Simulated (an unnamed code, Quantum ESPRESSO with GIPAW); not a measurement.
# Shieldings and field gradients in K2ZrF6

The task is to compute NMR shifts of K2ZrF6 site by site and to simulate its spectra.

Program: Quantum ESPRESSO with GIPAW 8.0dev (patched build). Level of theory: DFT, PBEsol, plane-wave PAW (pslibrary 1.0.0 recipes), scalar-relativistic, GIPAW; a patched development version of the program. Results are calculated unless marked as measured.

### Step 1. Set-up

Symmetry: C2/c, No. 15, monoclinic system. The conventional cell has a = 6.566 Å, b = 11.444 Å, c = 6.942 Å, α = 90.00°, β = 90.57°, γ = 90.00°. Zr has 8 F at 2.05 to 2.21 Å nearest. Nearest to K lie 10 F at 2.69 to 3.15 Å. Nearest to F lie 2 Zr at 2.15 to 2.21 Å and 2 K at 2.81 to 3.02 Å. Nearest to F lie 1 Zr at 2.09 Å and 4 K at 2.69 to 2.78 Å. Nearest to F lie 1 Zr at 2.05 Å and 4 K at 2.69 to 3.15 Å. Farther neighbours and most contacts between anions are not listed.

The cell is an entry of the Crystallography Open Database; it need not be the form that is stable at ambient conditions.

This structure had its atoms relaxed beforehand (DFT, PBEsol, plane-wave PAW (pslibrary 1.0.0 recipes), Quantum ESPRESSO with GIPAW), starting from the database entry, since shieldings follow bond lengths closely.

### Step 2. The SCF step

The shielding is a linear response of the occupied states, which this run provides. It is converged far beyond what an energy needs, since the response uses the wavefunctions themselves. No empty states are asked for: the response is solved without them. The mesh has a spacing of 0.37 Å⁻¹ at most. The PAW files were made with ld1.x from the pslibrary 1.0.0 recipes, with GIPAW reconstruction switched on (the recipe of F slightly mended, as the packaged one fails to give a sound file).

The input, scf.in:

```
&control
  calculation = 'scf'
  prefix = 'x'
  outdir = './tmp/'
  pseudo_dir = './'
/
&system
  ibrav = 0
  nat = 18
  ntyp = 3
  ecutwfc = 55
  ecutrho = 330
  nbnd = 72
/
&electrons
  conv_thr = 1.0d-10
  mixing_beta = 0.7
  electron_maxstep = 100
/
ATOMIC_SPECIES
  Zr 91.224 Zr.pbesol-spn-kjpaw_psl.1.0.0-gipaw.UPF
  K 39.098 K.pbesol-spn-kjpaw_psl.1.0.0-gipaw.UPF
  F 18.998 F.pbesol-n-kjpaw_psl.1.0.0-gipaw.UPF
CELL_PARAMETERS angstrom
  3.28323000 -5.72220000 0.00000000
  3.28323000 5.72220000 0.00000000
  -0.06867299 0.00000000 6.94168032
ATOMIC_POSITIONS crystal
  Zr 0.04728116 0.95271884 0.25000000
  Zr 0.95271884 0.04728116 0.75000000
  K 0.36184155 0.67636307 0.00286628
  K 0.32363693 0.63815845 0.49713372
  K 0.63815845 0.32363693 0.99713372
  K 0.67636307 0.36184155 0.50286628
  F 0.06519743 0.86711876 0.54509370
  F 0.13288124 0.93480257 0.95490630
  F 0.93480257 0.13288124 0.45490630
  F 0.86711876 0.06519743 0.04509370
  F 0.38295859 0.99703312 0.27504986
  F 0.00296688 0.61704141 0.22495014
  F 0.61704141 0.00296688 0.72495014
  F 0.99703312 0.38295859 0.77504986
  F 0.27647171 0.30472602 0.21884045
  F 0.69527398 0.72352829 0.28115955
  F 0.72352829 0.69527398 0.78115955
  F 0.30472602 0.27647171 0.71884045
K_POINTS automatic
  3 3 3 0 0 0
```

Run with:

```
$ mpirun -np 4 pw.x -nk 4 -in scf.in > scf.out
```

The log of the run:

```text
using ibrav=0 with symmetry is DISCOURAGED, use correct ibrav instead

     bravais-lattice index     =            0
     lattice parameter (alat)  =      12.4669  a.u.
     unit-cell volume          =    1760.1738 (a.u.)^3
     number of atoms/cell      =           18
     number of atomic types    =            3
     number of electrons       =       144.00
     number of Kohn-Sham states=           72
     kinetic-energy cutoff     =      55.0000  Ry
     charge density cutoff     =     330.0000  Ry
     scf convergence threshold =      1.0E-10
     mixing beta               =       0.7000
     number of iterations used =            8  plain     mixing
     Exchange-correlation= SLA-PW-PSX-PSC
                           (   1   4  10   8   0   0   0)
[...]
Zr               12.00    91.22400     Zr( 1.00)
     K                 9.00    39.09800     K ( 1.00)
     F                 7.00    18.99800     F ( 1.00)

      4 Sym. Ops., with inversion, found ( 2 have fractional translation)
[...]
number of k points=    10
[...]
Dense  grid:   178127 G-vectors     FFT dimensions: (  75,  75,  80)

     Smooth grid:    97047 G-vectors     FFT dimensions: (  60,  60,  64)

     Check: negative core charge=   -0.000003

     Initial potential from superposition of free atoms

     starting charge     143.9218, renormalised to     144.0000
     Starting wfcs are  106 randomized atomic wfcs

     Self-consistent Calculation

     iteration #  1     ecut=    55.00 Ry     beta= 0.70
     Davidson diagonalization with overlap
     ethr =  1.00E-02,  avg # of iterations =  1.0

     total energy              =   -1758.25617726 Ry
     estimated scf accuracy    <       2.49497345 Ry

     iteration #  2     ecut=    55.00 Ry     beta= 0.70
     Davidson diagonalization with overlap
     ethr =  1.73E-03,  avg # of iterations =  5.0

     total energy              =   -1758.38219663 Ry
     estimated scf accuracy    <       5.12943032 Ry

     iteration #  3     ecut=    55.00 Ry     beta= 0.70
     Davidson diagonalization with overlap
     ethr =  1.73E-03,  avg # of iterations =  4.0

     total energy              =   -1759.51518122 Ry
     estimated scf accuracy    <       0.07979237 Ry

[...]
total energy              =   -1759.52597709 Ry
[...]
iteration # 12     ecut=    55.00 Ry     beta= 0.70
     Davidson diagonalization with overlap
     ethr =  4.47E-11,  avg # of iterations =  4.0

     total energy              =   -1759.52597711 Ry
     estimated scf accuracy    <          3.9E-10 Ry

     iteration # 13     ecut=    55.00 Ry     beta= 0.70
     Davidson diagonalization with overlap
     ethr =  2.73E-13,  avg # of iterations =  3.8

     End of self-consistent calculation
     [one-electron energies left out]

!    total energy              =   -1759.52597711 Ry
     total all-electron energy =    -21590.651356 Ry
     estimated scf accuracy    <          8.1E-11 Ry

     The total energy is the sum of the following terms:
     one-electron contribution =    -442.37269032 Ry
     hartree contribution      =     302.65260700 Ry
     xc contribution           =    -194.28146395 Ry
     ewald contribution        =    -669.26595046 Ry
     one-center paw contrib.   =    -756.25847939 Ry

     convergence has been achieved in  13 iterations
[...]
JOB DONE.
```

The job ended after 2.1 min (4 MPI ranks of Arm Neoverse V1, shared host; peak memory 1.6 GiB).

It converged in 13 cycles to an estimated accuracy of 8e-11 Ry, on 10 irreducible k-points.

### Step 3. GIPAW: job nmr

The job finds the current that a weak uniform field induces (applied as a long wave, q_gipaw) and the field that this current makes at each nucleus. On atoms with p or d valence electrons much of the paramagnetic part arises close to the nucleus, where the PAW partial waves rebuild the true states. pawproj makes the reconstruction use the PAW data sets' own projectors.

The input, nmr.in:

```
&inputgipaw
  job = 'nmr'
  prefix = 'x'
  tmp_dir = './tmp/'
  restart_mode = 'from_scratch'
  verbosity = 'low'
  q_gipaw = 0.01
  spline_ps = .true.
  conv_threshold = 1.0d-11
  use_nmr_macroscopic_shape = .false.
  pawproj(1) = .true.
  pawproj(2) = .true.
  pawproj(3) = .true.
/
```

Run with:

```
$ mpirun -np 4 gipaw.x -in nmr.in > nmr.out
```

The log of the run:

```text
[banner, memory and clock lines left out]
[a note of our patched build left out]

     Parallelizing q-star over 1 images

     IMPORTANT: XC functional enforced from input :
     Exchange-correlation= PBESOL
                           (   1   4  10   8   0   0   0)
     Any further DFT definition will be discarded
     Please, verify this is what you really want

     Check: negative core charge=   -0.000003
[...]
projs nearly linearly dependent: l=0  n1,n2= 1, 2  s=  0.99376748
[...]
projs nearly linearly dependent: l=0  n1,n2= 1, 2  s=  0.99583929
[...]
alpha_pv=     93.1388 eV

     spline_ps is .false., expect some extrapolation errors

     q-space interpolation up to    66.00 Rydberg

     GIPAW job: nmr
     NMR macroscopic correction: no
[...]
Computing the magnetic susceptibility     isolve=0    ethr=  0.1000E-10
     Starting from scratch
     k-point #    1 of    10      pool #  1    cpu time:       2.5
[...]
End of magnetic susceptibility calculation

     f-sum rule (1st term):
          -134.1541          0.0000         -0.0130
            -0.0000       -134.1606         -0.0000
            -0.0128         -0.0000       -134.2221

     f-sum rule (2nd term):
            -4.8020          0.0000          0.0131
            -0.0000         -4.7959         -0.0000
             0.0128          0.0000         -4.7343

     f-sum rule (should be  -138.9204):
          -138.9561          0.0000          0.0000
            -0.0000       -138.9564         -0.0000
             0.0000         -0.0000       -138.9564

[... susceptibilities left out ...]
     Contributions to the NMR chemical shifts: -------------------------------

     Macroscopic shape contribution in ppm:                    0.00
             0.0000          0.0000          0.0000
             0.0000          0.0000          0.0000
             0.0000          0.0000          0.0000

     Core contribution in ppm:

     Atom  1  Zr  pos: (  0.495067  0.785347  0.263054)  core sigma:        3666.73
     Atom  2  Zr  pos: (  0.489862 -0.785347  0.789161)  core sigma:        3666.73
     Atom  3  K   pos: (  0.516653  0.272806  0.003016)  core sigma:        1192.38
     Atom  4  K   pos: (  0.473481  0.272806  0.523091)  core sigma:        1192.38
     Atom  5  K   pos: (  0.468277 -0.272806  1.049199)  core sigma:        1192.38
     Atom  6  K   pos: (  0.511448 -0.272806  0.529123)  core sigma:        1192.38
     Atom  7  F   pos: (  0.458311  0.695560  0.573556)  core sigma:         305.83
     Atom  8  F   pos: (  0.521414  0.695560  1.004766)  core sigma:         305.83
     Atom  9  F   pos: (  0.526618 -0.695560  0.478659)  core sigma:         305.83
     Atom 10  F   pos: (  0.463516 -0.695560  0.047448)  core sigma:         305.83
     Atom 11  F   pos: (  0.683917  0.532628  0.289411)  core sigma:         305.83
     Atom 12  F   pos: (  0.306218  0.532628  0.236696)  core sigma:         305.83
     Atom 13  F   pos: (  0.301013 -0.532628  0.762803)  core sigma:         305.83
     Atom 14  F   pos: (  0.678712 -0.532628  0.815519)  core sigma:         305.83
     Atom 15  F   pos: (  0.286966  0.024507  0.230267)  core sigma:         305.83
     Atom 16  F   pos: (  0.703168  0.024507  0.295840)  core sigma:         305.83
     Atom 17  F   pos: (  0.697963 -0.024507  0.821948)  core sigma:         305.83
     Atom 18  F   pos: (  0.281762 -0.024507  0.756374)  core sigma:         305.83

     Bare contribution in ppm:

     Atom  1  Zr  pos: (  0.495067  0.785347  0.263054)  bare sigma:          -8.25
[...]
Atom  2  Zr  pos: (  0.489862 -0.785347  0.789161)  bare sigma:          -8.25
[...]
Atom  3  K   pos: (  0.516653  0.272806  0.003016)  bare sigma:         122.11
[...]
Atom  4  K   pos: (  0.473481  0.272806  0.523091)  bare sigma:         122.11
[...]
Atom  5  K   pos: (  0.468277 -0.272806  1.049199)  bare sigma:         122.11
[...]
Atom  6  K   pos: (  0.511448 -0.272806  0.529123)  bare sigma:         122.11
[...]
Atom  7  F   pos: (  0.458311  0.695560  0.573556)  bare sigma:          60.44
[...]
Atom  8  F   pos: (  0.521414  0.695560  1.004766)  bare sigma:          60.44
[...]
Atom  9  F   pos: (  0.526618 -0.695560  0.478659)  bare sigma:          60.44
[...]
Atom 10  F   pos: (  0.463516 -0.695560  0.047448)  bare sigma:          60.44
[...]
Atom 11  F   pos: (  0.683917  0.532628  0.289411)  bare sigma:          57.30
[...]
Atom 12  F   pos: (  0.306218  0.532628  0.236696)  bare sigma:          57.30
[...]
Atom 13  F   pos: (  0.301013 -0.532628  0.762803)  bare sigma:          57.30
[...]
Atom 14  F   pos: (  0.678712 -0.532628  0.815519)  bare sigma:          57.30
[...]
Atom 15  F   pos: (  0.286966  0.024507  0.230267)  bare sigma:          52.33
[...]
Atom 16  F   pos: (  0.703168  0.024507  0.295840)  bare sigma:          52.33
[...]
Atom  9  F   pos: (  0.526618 -0.695560  0.478659)  para_oo sigma:           0.50
[...]
Atom 10  F   pos: (  0.463516 -0.695560  0.047448)  para_oo sigma:           0.50
[...]
Atom 11  F   pos: (  0.683917  0.532628  0.289411)  para_oo sigma:           0.72
[...]
Atom 12  F   pos: (  0.306218  0.532628  0.236696)  para_oo sigma:           0.72
[...]
Atom 13  F   pos: (  0.301013 -0.532628  0.762803)  para_oo sigma:           0.72
[...]
Atom 14  F   pos: (  0.678712 -0.532628  0.815519)  para_oo sigma:           0.72
[...]
Atom 15  F   pos: (  0.286966  0.024507  0.230267)  para_oo sigma:           0.67
[...]
Atom 16  F   pos: (  0.703168  0.024507  0.295840)  para_oo sigma:           0.67
[...]
Atom 17  F   pos: (  0.697963 -0.024507  0.821948)  para_oo sigma:           0.67
[...]
Atom 18  F   pos: (  0.281762 -0.024507  0.756374)  para_oo sigma:           0.67
[...]
Paramagnetic US L_R Q_R contribution in ppm:

     Atom  1  Zr  pos: (  0.495067  0.785347  0.263054)  para_lq sigma:         968.13
[...]
Atom  2  Zr  pos: (  0.489862 -0.785347  0.789161)  para_lq sigma:         968.13
[...]
Atom  3  K   pos: (  0.516653  0.272806  0.003016)  para_lq sigma:         103.07
[...]
Atom  4  K   pos: (  0.473481  0.272806  0.523091)  para_lq sigma:         103.07
[...]
Atom  5  K   pos: (  0.468277 -0.272806  1.049199)  para_lq sigma:         103.07
[...]
Atom  6  K   pos: (  0.511448 -0.272806  0.529123)  para_lq sigma:         103.07
[...]
Atom  7  F   pos: (  0.458311  0.695560  0.573556)  para_lq sigma:        -311.11
[...]
Atom  8  F   pos: (  0.521414  0.695560  1.004766)  para_lq sigma:        -311.11
[...]
Atom  9  F   pos: (  0.526618 -0.695560  0.478659)  para_lq sigma:        -311.11
[...]
Atom 10  F   pos: (  0.463516 -0.695560  0.047448)  para_lq sigma:        -311.11
[...]
Atom 11  F   pos: (  0.683917  0.532628  0.289411)  para_lq sigma:        -312.53
[...]
Atom 12  F   pos: (  0.306218  0.532628  0.236696)  para_lq sigma:        -312.53
[...]
Atom 13  F   pos: (  0.301013 -0.532628  0.762803)  para_lq sigma:        -312.53
[...]
Atom 14  F   pos: (  0.678712 -0.532628  0.815519)  para_lq sigma:        -312.53
[...]
Atom 15  F   pos: (  0.286966  0.024507  0.230267)  para_lq sigma:        -313.93
[...]
Atom 16  F   pos: (  0.703168  0.024507  0.295840)  para_lq sigma:        -313.93
[...]
Atom 17  F   pos: (  0.697963 -0.024507  0.821948)  para_lq sigma:        -313.93
[...]
Atom 18  F   pos: (  0.281762 -0.024507  0.756374)  para_lq sigma:        -313.93
[...]
Total NMR chemical shifts in ppm: ---------------------------------------
     (adopting the Simpson convention for anisotropy and asymmetry)-----------

     Atom  1  Zr  pos: (  0.495067  0.785347  0.263054)  Total sigma:        1886.84
          2054.4673          0.0000        -23.6477
             0.0000       1802.5179         -0.0000
           -21.3136         -0.0000       1803.5325

     Zr      1    anisotropy:    254.44    eta:    0.0058
[...]
Atom  2  Zr  pos: (  0.489862 -0.785347  0.789161)  Total sigma:        1886.84
[... its tensor is left out ...]
     Atom  3  K   pos: (  0.516653  0.272806  0.003016)  Total sigma:        1200.85
          1198.8988         -2.1150         -3.8604
            -0.8409       1198.0924          3.5882
            -4.1161          4.7027       1205.5707

     K       3    anisotropy:     12.47    eta:    0.1234
[...]
Atom  4  K   pos: (  0.473481  0.272806  0.523091)  Total sigma:        1200.85
[... its tensor is left out ...]
     Atom  5  K   pos: (  0.468277 -0.272806  1.049199)  Total sigma:        1200.85
[... its tensor is left out ...]
     Atom  6  K   pos: (  0.511448 -0.272806  0.529123)  Total sigma:        1200.85
[... its tensor is left out ...]
     Atom  7  F   pos: (  0.458311  0.695560  0.573556)  Total sigma:         139.05
           121.6471         -5.2541         12.5840
            -7.6491        103.5826          2.8479
            13.3795         -4.0613        191.9303

     F       7    anisotropy:     82.85    eta:    0.3643
[...]
Atom  8  F   pos: (  0.521414  0.695560  1.004766)  Total sigma:         139.05
[... its tensor is left out ...]
     Atom  9  F   pos: (  0.526618 -0.695560  0.478659)  Total sigma:         139.05
[... its tensor is left out ...]
     Atom 10  F   pos: (  0.463516 -0.695560  0.047448)  Total sigma:         139.05
[... its tensor is left out ...]
     Atom 11  F   pos: (  0.683917  0.532628  0.289411)  Total sigma:         122.47
            87.3216       -122.6077         33.3957
          -104.0050        158.2997          3.9227
            30.7273         10.2233        121.7812

     F      11    anisotropy:   -188.47    eta:    0.9193
[...]
Atom 12  F   pos: (  0.306218  0.532628  0.236696)  Total sigma:         122.47
[... its tensor is left out ...]
     Atom 13  F   pos: (  0.301013 -0.532628  0.762803)  Total sigma:         122.47
[... its tensor is left out ...]
     Atom 14  F   pos: (  0.678712 -0.532628  0.815519)  Total sigma:         122.47
[... its tensor is left out ...]
     Atom 15  F   pos: (  0.286966  0.024507  0.230267)  Total sigma:          94.74
           217.8232        111.7575        -18.1526
           110.9967        -10.6411        -23.0804
           -15.9585        -24.3541         77.0242

     F      15    anisotropy:    257.46    eta:    0.7770
[...]
Atom 16  F   pos: (  0.703168  0.024507  0.295840)  Total sigma:          94.74
[... its tensor is left out ...]
     Atom 17  F   pos: (  0.697963 -0.024507  0.821948)  Total sigma:          94.74
[... its tensor is left out ...]
     Atom 18  F   pos: (  0.281762 -0.024507  0.756374)  Total sigma:          94.74
[... its tensor is left out ...]
```

Elapsed: 28 min, on 4 MPI ranks; peak memory 0.97 GiB.

The f-sum rule is met to 0.036 of 138.9 (0.03 %). Converged shieldings require that this miss be small, but a small miss does not prove them.

From the symmetric part of each tensor, with principal values σ11 ≤ σ22 ≤ σ33: σ_iso is their mean, the span is σ33 − σ11 and the skew 3(σ_iso − σ22)/span. (gipaw.x prints an anisotropy in another convention.)

| site | atom no. | atoms in cell | σ_iso (ppm) | span (ppm) | skew |
| --- | --- | --- | --- | --- | --- |
| Zr | 1 | 2 | 1887 | 255 | 0.99 |
| K | 3 | 4 | 1200.9 | 13.0 | 0.84 |
| F(1) | 7 | 4 | 139.1 | 92.9 | 0.57 |
| F(2) | 11 | 4 | 122.5 | 246.2 | -0.06 |
| F(3) | 15 | 4 | 94.7 | 324.1 | 0.18 |

The macroscopic shape term is switched off. For a spherical sample the valence susceptibility of this run would add about 7 ppm to every site, a rough estimate, since the susceptibility converges slowly and lacks part of the PAW terms. Differences within the crystal don't depend on it, but shieldings of different compounds can't be compared to better than a few ppm without it.

In this run the largest span is that of F(3) (site symmetry 1), with principal values -57.8, 75.6 and 266.4 ppm. On F(2) the most shielded direction lies along its short bond to Zr. On F(3) the most shielded direction lies along its short bond to Zr.

[end of part 1 of 2]

[Banner, clock, file and message-heading lines were taken out of the pw.x and gipaw.x logs.]

[Logs are printed without paths, hosts, clocks, repeated set-up lines and the standing remarks that a program may print on its own settings, such as how far it seeks lower states.]

[Hosts, paths, dates, database ids (printed as entryN), source tags and the programs' standing remarks are cut or masked in the printed files.]

[Where no reference line passes its bar on scatter, no shift is given, so a measured shift of this compound may stand uncompared.]
